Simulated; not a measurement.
# O_i (6-fold void) (−1) in a 57-atom cell of In6TeO12 (R-3), part 3 of 3

Aim: the structure, spin and electronic states of O_i (6-fold void) in In6TeO12 (R-3) with charge −1. The model is a cell of 57 host atoms with 1 O put in.

Plane-wave PAW DFT, LDA and r2SCAN; relaxation and single points of a defect supercell at fixed charge in a uniform background.

So far: Set-up; Relaxation, LDA; Relaxation.

### 4. Levels and charges at this geometry

Level of this step: plane-wave PAW DFT, LDA; single point of a charged defect supercell on the structure relaxed with LDA.

This run also reports how far each state near the gap is spread, and the spin density at the nuclei.

qm1_M1.point/input.yaml reads:

```yaml
crystal:
  checkpoint: "../qm1_M1.relax_smeared.run"
  host: checkpoint
total_charge: -1
basis:
  ecutwfc: 420
  xc_grid: 2
hamiltonian:
  xc: lda
kpoints:
  mp_grid: { grid: [1, 1, 1] }
magnetization:
  spin_polarized: true
  initial_magnetization: 1
  spin_locking: { lock_magnetization: hard }
scf:
  occupations: { method: fermi_dirac, width: 0.01 }
  max_iter: 80
output:
  forces: true
  eigenvalues: true
  charged_corrections:
    epsilon: [4.84, 4.84, 4.75]
    static_epsilon: [15.58, 15.58, 14.15]
    defect_position: [0.0, 1.0, 0.5]
  eigenstates: { localisation: true }
  populations: true
  efg: {}
checkpoint:
  write: "../qm1_M1.point.run"
  compress: false
  write_wavefunctions: false
  write_every: 100000
```

The run is started by

```console
> dft run input.yaml --threads 4 --pin off --max-ram 6594MiB --backend cpu --events-out ev --progress --plain --runs-dir out
```

Numbers of over 12 decimals in the logs are rounded to 6 here.

The program printed:

```text
[...]
crystal.checkpoint: the structure is that of <dir>, a `relax` run, at its step 15: its result, under lda at a charge of -1 e; 58 atoms read, 2 with a starting moment; this run starts in the magnetic order that was found there; [...]
In, Te: output.efg is read without spin–orbit coupling, which moves field gradients at and beside such atoms by some per cent and up to a factor of two; PAW files take it under magnetization.noncollinear and magnetization.spin_orbit
[...]
Crystal: 58 atoms, lattice volume = 682.384 Å³
Basis set: ecut = 420 eV, 13385 PW (Γ), exchange–correlation on 128×128×120 points (8 copies of the dense FFT grid, shifted against one another)
Bands: 311, of which v1, the nominal top of the filled ones, is band 253 counted from 1 (252 counted from 0)
Symmetry: 1 space group operations
[...]
k-points: 1
[...]
Starting moments: Σ|m| = 1 μB on 2 of 58 sites
[...]
SCF iter   1: F=—  HF=-139248.015658 eV  |F-HF|=—  |Δ(HF+E_count)|=         —  Δρ=3.75e-2 (↑3.63e-2 ↓3.75e-2)  dr2=4.01e1  dr2_m=2.08e-1  M=1.000 μB ∫|m|=1.094 μB  β_m=0.30  ethr=3.10e-3  ⟨swp⟩=6.0  Hψ=2541  notcnv=0
[...]
SCF iter  13: F=-139235.835060 eV  HF=-139235.835060 eV  |F-HF|=5.97e-9  |Δ(HF+E_count)|=   4.44e-8  Δρ=1.15e-6 (↑1.02e-6 ↓1.15e-6)  dr2=2.95e-8  dr2_m=4.32e-10  M=1.000 μB ∫|m|=1.119 μB  ethr=1.98e-11  ⟨swp⟩=12.5  Hψ=3242  notcnv=0
SCF 1 converged in 13 iterations: F = -139235.835060 eV  dr2 = 2.95e-8
[...]
SCF converged after 13 iterations
[...]
Magnetization: 1.0000 μB (253.0000 up, 252.0000 down)
Absolute magnetization: 1.1215 μB (∫|ρ↑−ρ↓|, with the PAW one-centre terms)
[...]
Per-site moments (μB) at R_I (Å): [(-6.540734289901759e-5, 0.851387), (0.00012, 0.854275), (0.00146728, 0.853295), [... 55 left out ...]
Free energy (F): -139235.835060 eV
[...]
Internal energy: -139235.835060 eV  (E = F + TS)
E sigma→0 (E₀):  -139235.835060 eV
Fermi energy:    10.247747 (↑ 10.278268, ↓ 10.247747) eV
[...]
--- Forces (eV/Å), atoms counted from 1 ---
  atom   1  In    -0.00018418    -0.00233089    -0.00541520
  atom   2  In     0.00371677     0.00312642    -0.00225933
  atom   3  In     0.00812237     0.00694927     0.00060164
  [... 6 atoms left out ...]
  atom  10  In    -0.00692042    -0.00954084    -0.00045228
  [... 2 atoms left out ...]
  atom  13  In    -0.00344661    -0.00542566    -0.00922562
  [... 19 atoms left out ...]
  atom  33  O     -0.00249354     0.00204947    -0.00082917
  [... 2 atoms left out ...]
  atom  36  O     -0.00556096     0.00279868    -0.00636280
  [... 2 atoms left out ...]
  atom  39  O      0.00271613     0.00471220     0.00457473
  atom  40  O      0.00876239    -0.00111409     0.01352726
  [... 8 atoms left out ...]
  atom  49  O      0.00240529    -0.00431095    -0.00315951
  [... 5 atoms left out ...]
  atom  55  O      0.00000924    -0.00569447     0.00041037
  [... 2 atoms left out ...]
  atom  58  O     -0.01209762     0.00741723    -0.00178036
  max |Σ_I F_I| component: 1.23e-5 eV/Å
--- PAW observables at the nuclei: V_zz in 10²¹ V/m², potentials from the cell's mean, atoms counted from 1 ---
  [... 4 lines on atoms farther from the defect left out ...]
  atom   3  In V_zz =   -14.891236   η = 0.5875   by run symmetry: allowed
            electrostatic potential = -7941.902460 V   contact ρ = 1128371.643479 e/Å³   contact ρ_s (e/Å³): all electrons -0.960579, valence -0.937839
  [... 12 lines on atoms farther from the defect left out ...]
  atom  10  In V_zz =   +14.385060   η = 0.8273   by run symmetry: allowed
[...]
atom  13  In V_zz =   -12.722590   η = 0.6447   by run symmetry: allowed
[...]
atom  33  O  V_zz =    -3.991407   η = 0.3909   by run symmetry: allowed
[...]
atom  36  O  V_zz =    +2.435287   η = 0.9678   by run symmetry: allowed
[...]
atom  39  O  V_zz =    +6.847503   η = 0.7179   by run symmetry: allowed
[...]
atom  40  O  V_zz =    +1.837138   η = 0.5030   by run symmetry: allowed
[...]
atom  49  O  V_zz =    +1.912564   η = 0.9833   by run symmetry: allowed
[...]
atom  55  O  V_zz =    -2.438351   η = 0.9958   by run symmetry: allowed
[...]
atom  58  O  V_zz =   +15.238014   η = 0.6994   by run symmetry: allowed
[...]
F Makov-Payne    = n/a  (the rows are of the electrons' constant alone; dft place-levels tells what screens the charge)
[...]
--- Band table (eV) ---
[...]
--- Löwdin populations: 58 sites ---
  site symbol       q [e]    m [muB]
     0     In     11.8830    -0.0003
     1     In     11.8841    -0.0003
     2     In     11.8603    -0.0118
  [... 6 atoms left out ...]
     9     In     11.8681    -0.0108
  [... 2 atoms left out ...]
    12     In     11.8638     0.0041
  [... 19 atoms left out ...]
    32      O      6.7170     0.0257
  [... 2 atoms left out ...]
    35      O      6.7155     0.0016
  [... 2 atoms left out ...]
    38      O      6.6046     0.3626
    39      O      6.7019     0.0724
  [... 8 atoms left out ...]
    48      O      6.7169    -0.0000
  [... 5 atoms left out ...]
    54      O      6.7162    -0.0021
  [... 2 atoms left out ...]
    57      O      6.6013     0.4985
  spilling = 0.004261 (of n_electrons = 505.000000)
```

Run time: 24 s. Hardware: 4 threads of Arm Neoverse V2, shared host; peak memory 1.4 GiB.

From eigenstates.tsv, first k-point; energies on the run's zero. The participation number counts the atoms that a state is spread over, of 58; bands count from 0.

```
spin  band  energy (eV)  occupation  participation  largest share on  share
down   246        9.220        1.00           26.9               O22   0.08
down   247        9.245        1.00           24.3               O34   0.09
down   248        9.265        1.00           27.8               O38   0.05
down   249        9.391        1.00           25.6               O50   0.06
down   250        9.744        1.00            4.8               O58   0.41
down   251        9.878        1.00            2.8               O58   0.59
down   252       10.617        0.00            3.5               O58   0.42
down   253       10.842        0.00           56.0              Te19   0.03
down   254       13.312        0.00           15.3              Te19   0.16
down   255       13.592        0.00           15.7              Te21   0.16
down   256       14.150        0.00           29.1              Te20   0.09
  up   247        9.235        1.00           25.1               O34   0.08
  up   248        9.245        1.00           28.3               O38   0.06
  up   249        9.370        1.00           25.0               O50   0.07
  up   250        9.504        1.00            4.1               O58   0.47
  up   251        9.596        1.00            5.7               O58   0.38
  up   252        9.726        1.00            5.0               O58   0.35
  up   253       10.831        0.00           55.8              Te19   0.03
  up   254       13.307        0.00           15.3              Te19   0.16
  up   255       13.584        0.00           15.6              Te21   0.16
  up   256       14.144        0.00           29.2              Te20   0.09
  up   257       14.356        0.00           45.4              In11   0.04
```

Under LDA at the zone centre alone, the highest filled state is spin down, spread over 3 of 58 atoms, and the lowest empty one, 0.74 eV above it, is spin down, spread over 4 of 58 atoms.

Löwdin populations of the atoms near the centre, and their excess over far atoms of the same element, which can also hold differences between inequivalent host sites (the log counts sites from 0):

```
atom  distance from the centre (Å)  electrons  excess
 O58                          1.26      6.601  -0.147
 O49                          2.18      6.717  -0.031
 O55                          2.20      6.716  -0.032
 O36                          2.20      6.716  -0.033
In13                          2.32     11.864  -0.018
 O33                          2.39      6.717  -0.031
 O40                          2.42      6.702  -0.046
 In3                          2.44     11.860  -0.021
```

The largest moments in the atoms' spheres: O58 0.45, O39 0.32, O40 0.06, O33 0.02, O46 0.02, O23 0.02 μB.

Contact couplings A = (2/3) μ0 ge μB gN μN ρs / (2S h), for each element's most abundant magnetic isotope:

```
atom  isotope  distance from the centre (Å)  contact spin density (e/Å³)  A (MHz)
 In3    115In                          2.44                       -0.961   -140.3
In10    115In                          2.58                       -0.476    -69.5
In13    115In                          2.32                       -0.468    -68.3
In18    115In                          2.59                       -0.399    -58.3
 O39      17O                          2.46                        0.601    -54.0
Te21    125Te                          5.63                       -0.181     38.1
 O58      17O                          1.26                        0.282    -25.3
In17    115In                          4.39                       -0.162    -23.6
Te20    125Te                          5.62                      -0.0937     19.7
 In4    115In                          2.64                      -0.0730    -10.7
```

### 5. Single point on the relaxed structure, r2SCAN

r2SCAN on the same structure is run to see how far the result rests on the functional, though not on the errors that semilocal functionals share. This run also reports how far each state near the gap is spread, and the spin density at the nuclei.

qm1_M1.r2scan/input.yaml, as its differences from qm1_M1.point/input.yaml of step 4:

```diff
@@ -5,6 +5,6 @@
 basis:
-  ecutwfc: 420
+  ecutwfc: 500
   xc_grid: 2
 hamiltonian:
-  xc: lda
+  xc: r2scan
 kpoints:
@@ -29,3 +29,3 @@
 checkpoint:
-  write: "../qm1_M1.point.run"
+  write: "../qm1_M1.r2scan.run"
   compress: false
```

The program printed:

```text
[...]
Warning: This run holds its total moment fixed (magnetization.spin_locking.lock_magnetization: hard) and mixes its density by anderson or broyden (scf.mixing.algorithm, typed or taken by auto). [...]
[...]
Crystal: 58 atoms, lattice volume = 682.384 Å³
Basis set: ecut = 500 eV, 17313 PW (Γ), exchange–correlation on 144×144×144 points (8 copies of the dense FFT grid, shifted against one another)
Bands: 311, of which v1, the nominal top of the filled ones, is band 253 counted from 1 (252 counted from 0)
Symmetry: 1 space group operations
[...]
k-points: 1
[...]
Starting moments: Σ|m| = 1 μB on 2 of 58 sites
[...]
SCF iter   1: F=—  HF=-143031.531934 eV  |F-HF|=—  |Δ(HF+E_count)|=         —  Δρ=4.54e-2 (↑4.45e-2 ↓4.54e-2)  dr2=5.35e1  dr2_τ=1.19e0  dr2_m=2.16e-1  M=1.000 μB ∫|m|=1.122 μB  β_m=1.20  ethr=3.10e-3  ⟨swp⟩=6.0  Hψ=2604  notcnv=0
[...]
atom  55  O  V_zz =    -2.301746   η = 0.9018   by run symmetry: allowed
[...]
atom  58  O  V_zz =   +17.285661   η = 0.5726   by run symmetry: allowed
[...]
--- Band table (eV) ---
[...]
--- Löwdin populations: 58 sites ---
  site symbol       q [e]    m [muB]
     0     In     11.7364    -0.0003
     1     In     11.7376    -0.0005
     2     In     11.7131    -0.0179
[...]
9     In     11.7199    -0.0143
[...]
12     In     11.7149    -0.0021
[...]
32      O      6.8051     0.0218
[...]
35      O      6.8026     0.0001
  [... 2 atoms left out ...]
    38      O      6.6875     0.3584
    39      O      6.7928     0.0593
  [... 8 atoms left out ...]
    48      O      6.8034     0.0004
  [... 5 atoms left out ...]
    54      O      6.8031    -0.0025
  [... 2 atoms left out ...]
    57      O      6.6404     0.5670
  spilling = 0.004458 (of n_electrons = 505.000000)
[key lines of the parts left out:]
SCF converged after 15 iterations
Magnetization: 1.0000 μB (253.0000 up, 252.0000 down)
Free energy (F): -143022.178448 eV
Fermi energy:    10.581622 (↑ 10.577671, ↓ 10.581622) eV
```

It took 47 s on 4 threads; peak memory 2.1 GiB; 3 min of CPU time.

Under r2SCAN at the zone centre alone the largest force component on this structure is 0.27 eV/Å, so it isn't at rest in these settings.

Under r2SCAN at the zone centre alone, the highest filled state is spin down, spread over 5 of 58 atoms, and the lowest empty one, 1.54 eV above it, is spin down, spread over 3 of 58 atoms.

The largest moments in the atoms' spheres: O58 0.51, O39 0.32, O40 0.05, O33 0.02, O46 0.02, O23 0.01 μB.

Isotropic hyperfine couplings from the contact spin densities (Fermi contact term with core polarisation, no dipolar part), the largest:

```
atom  isotope  distance from the centre (Å)  contact spin density (e/Å³)  A (MHz)
 In3    115In                          2.44                        -1.38   -201.5
In13    115In                          2.32                        -1.04   -151.2
 O39      17O                          2.46                        0.932    -83.7
In10    115In                          2.58                       -0.494    -72.2
 O58      17O                          1.26                        0.725    -65.1
```

From the caveats of place-levels on the LDA run of this state at the zone centre alone, each cut to its opening words:

- charge −1 (1 μB): how wide its charge is, is not read beside other atoms or cores, and a band state would take no correction
- charge −1 (1 μB): its only k-point is the zone centre, where a defect's energies can be off by tenths of an eV or more
- charge −1 (1 μB): the far atoms show a dipole or second moment of the defect's charge, for which the correction takes or leaves out 0.054 eV: further moments aren't read, and [...]
- charge −1 (1 μB): its displacements don't fall off away from the defect: farther atoms stand 0.034 Å off the host's places
- charge −1 (1 μB): it set out from the moments of a save, which an earlier run chose

### 6. Outcome

```yaml
charge: −1
total_moment: 1.00 μB, locked in the input
energy_gained_in_the_first_finished_relaxation_of_this_state_as_set_up: 2.91 eV, from the start as set up
largest_displacement_from_the_places_given_at_the_start_lda: 1.26 Å
neighbours_of_o58_lda: In 2.05, In 2.07, O 2.17, In 2.23, O 2.41, O 2.52 Å
highest_filled_state_at_the_first_k_point_lda_zone_centre_alone: spin down, spread over 3 of 58 atoms
lowest_empty_state_at_the_first_k_point_lda_zone_centre_alone: 0.74 eV above it, spin down, spread over 4 of 58 atoms
largest_moment_in_an_atom_s_sphere_lda_zone_centre_alone: 0.45 μB on O58
largest_contact_hyperfine_coupling_lda_zone_centre_alone: -140 MHz (115In, In3)
highest_filled_state_at_the_first_k_point_r2scan_zone_centre_alone: spin down, spread over 5 of 58 atoms
lowest_empty_state_at_the_first_k_point_r2scan_zone_centre_alone: 1.54 eV above it, spin down, spread over 3 of 58 atoms
largest_moment_in_an_atom_s_sphere_r2scan_zone_centre_alone: 0.51 μB on O58
```

In words: At charge −1 the cell relaxes by 2.91 eV from its start (a figure that depends in part on that start) in its first finished relaxation; after the last one (LDA) atoms stand up to 1.26 Å from the places given at the start; at the first k-point (LDA, zone centre alone) the highest filled state is spread over 3 of 58 atoms and the lowest empty one lies 0.74 eV above it. place-levels (LDA) holds charge −1 at 1 μB, and puts (0/−1) at 2.03 eV (no change of the lowest state) and (−1/−2) at 1.08 eV (no change of the lowest state) above the valence top, with a gap of 1.33 eV. The energy fell by 2.905 eV from the randomly displaced start; against the sites as typed, O58 ends farthest off, by 1.26 Å, once the mean shift is taken out. O58 ends 1.26 Å from where it was put, so the defect's name tells the start alone. Fixed occupations did not converge here, and a width of 0.01 eV did. Limits (LDA results): sampling at the zone centre alone can move energies of charged and open-shell states by tenths of an eV or more in cells of this size; the images are only 8.9 Å apart; LDA makes the gap too small and tends to spread out bound carriers; spin–orbit coupling, which can matter with heavy atoms, is left out.

[Logs are printed without paths, hosts, clocks, repeated set-up lines and the standing remarks that a program may print on its own settings, such as how far it seeks lower states.]

[Hosts, paths, dates, database ids (printed as entryN), source tags and the programs' standing remarks are cut or masked in the printed files.]

[A defect's name tells the site on which it was built; relaxed atoms can leave that site.]

[For some hosts the program warned that the k-mesh of the response run may be too coarse for force constants and the static dielectric constant; such warnings are not shown here.]
